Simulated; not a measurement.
An input for the program (TiS3 (layers cut from the bulk crystal)):

```yaml
crystal:
  lattice:
    - [4.9476, 0.0, 0.0]
    - [0.0, 3.3787, 0.0]
    - [0.0, 0.0, 38.5]
  atoms:
    - { symbol: S, position: [0.88829977, 0.25, 0.4263552576] }
    - { symbol: S, position: [0.46060293, 0.25, 0.4271209905] }
    - { symbol: Ti, position: [0.67155174, 0.75, 0.4659927931] }
    - { symbol: S, position: [0.1753091, 0.75, 0.4884240419] }
    - { symbol: S, position: [0.6714165, 0.25, 0.5115759581] }
    - { symbol: Ti, position: [0.17517387, 0.25, 0.5340072069] }
    - { symbol: S, position: [0.38612267, 0.75, 0.5728790095] }
    - { symbol: S, position: [0.95842583, 0.75, 0.5736447424] }
  periodic: [true, true, false]
kpoints:
  mp_grid: { grid: [4, 6, 1] }
hamiltonian:
  xc: pbesol
  dispersion: d3bj
  pseudopotentials: { kind: paw, paw: { folder: soft_1 }, xc_functional: pbe }
scf:
  occupations: { method: fermi_dirac, width: 0.02 }
relax:
  f_tol: 0.01
  max_steps: 100
  cell: {}
```

```sh
dft run input.yaml --threads 8 --pin off --max-ram 17510MiB --backend cpu --events-out ev --progress --plain --runs-dir out
```

Q: How long will it take on 8 threads of Arm Neoverse N1, shared host, and how much memory?

It took 37 s; on shared hardware allow 18 s to 74 s. Peak host memory was 1.5 GiB. The sizes that set the cost: 12143 plane waves a state, 12 irreducible k points and 51 SCF cycles.

[Paths, hosts, dates, memory and timing lines, banners, echoed tables and standing remarks are left out of the program output.]

[Logs are printed without paths, hosts, clocks, repeated set-up lines and the standing remarks that a program may print on its own settings, such as how far it seeks lower states.]

[Runs of the session that timed out or met a known fault of the program may be left out.]

[Cells called generated may have been cut or substituted from an entry of the Crystallography Open Database or the Materials Project.]

[Hosts, paths, dates, database ids (printed as entryN), source tags and the programs' standing remarks are cut or masked in the printed files.]
